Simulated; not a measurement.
# Calculated records

```cif
data_hfo2
_symmetry_space_group_name_H-M 'Fm-3m'
_symmetry_Int_Tables_number 225
_cell_length_a 5.0017
_cell_length_b 5.0017
_cell_length_c 5.0017
_cell_angle_alpha 90.000
_cell_angle_beta 90.000
_cell_angle_gamma 90.000
_cell_volume 125.13
loop_
_atom_site_label
_atom_site_type_symbol
_atom_site_symmetry_multiplicity
_atom_site_Wyckoff_symbol
_atom_site_fract_x
_atom_site_fract_y
_atom_site_fract_z
_atom_site_occupancy
Hf1 Hf 4 a 0.00000 0.00000 0.00000 1
O1 O 8 c 0.25000 0.75000 0.75000 1
_calc_subject 'HfO2 (Fm-3m): the cell at rest'
_calc_method 'DFT LDA, scalar-relativistic, plane waves, PAW; PAW set soft_1'
_calc_program 'unnamed code'
_calc_settings_of_one_run 'cutoff 420 eV, 8×8×8 k-mesh, fixed occupations, PAW set soft 1'
_calc_cost '4 runs, 4.8 s in all on 4 threads of Arm Neoverse V2, shared host (the runs of this entry)'
_calc_notes 'Spin-orbit coupling is left out, which can matter for the heavy elements here. The PAW files were made for PBE and serve the other functionals too.'
_calc_space_group_after_relaxation_within_0p01_a 'Fm-3m'
_calc_lattice_constant_a '5.002 Å'
_calc_lattice_constant_b '5.002 Å'
_calc_lattice_constant_c '5.002 Å'
_calc_volume_per_atom '10.4 Å³'
_calc_gap_on_the_k_mesh '3.66 eV'
```

[Logs are printed without paths, hosts, clocks, repeated set-up lines and the standing remarks that a program may print on its own settings, such as how far it seeks lower states.]

[Hosts, paths, dates, database ids (printed as entryN), source tags and the programs' standing remarks are cut or masked in the printed files.]
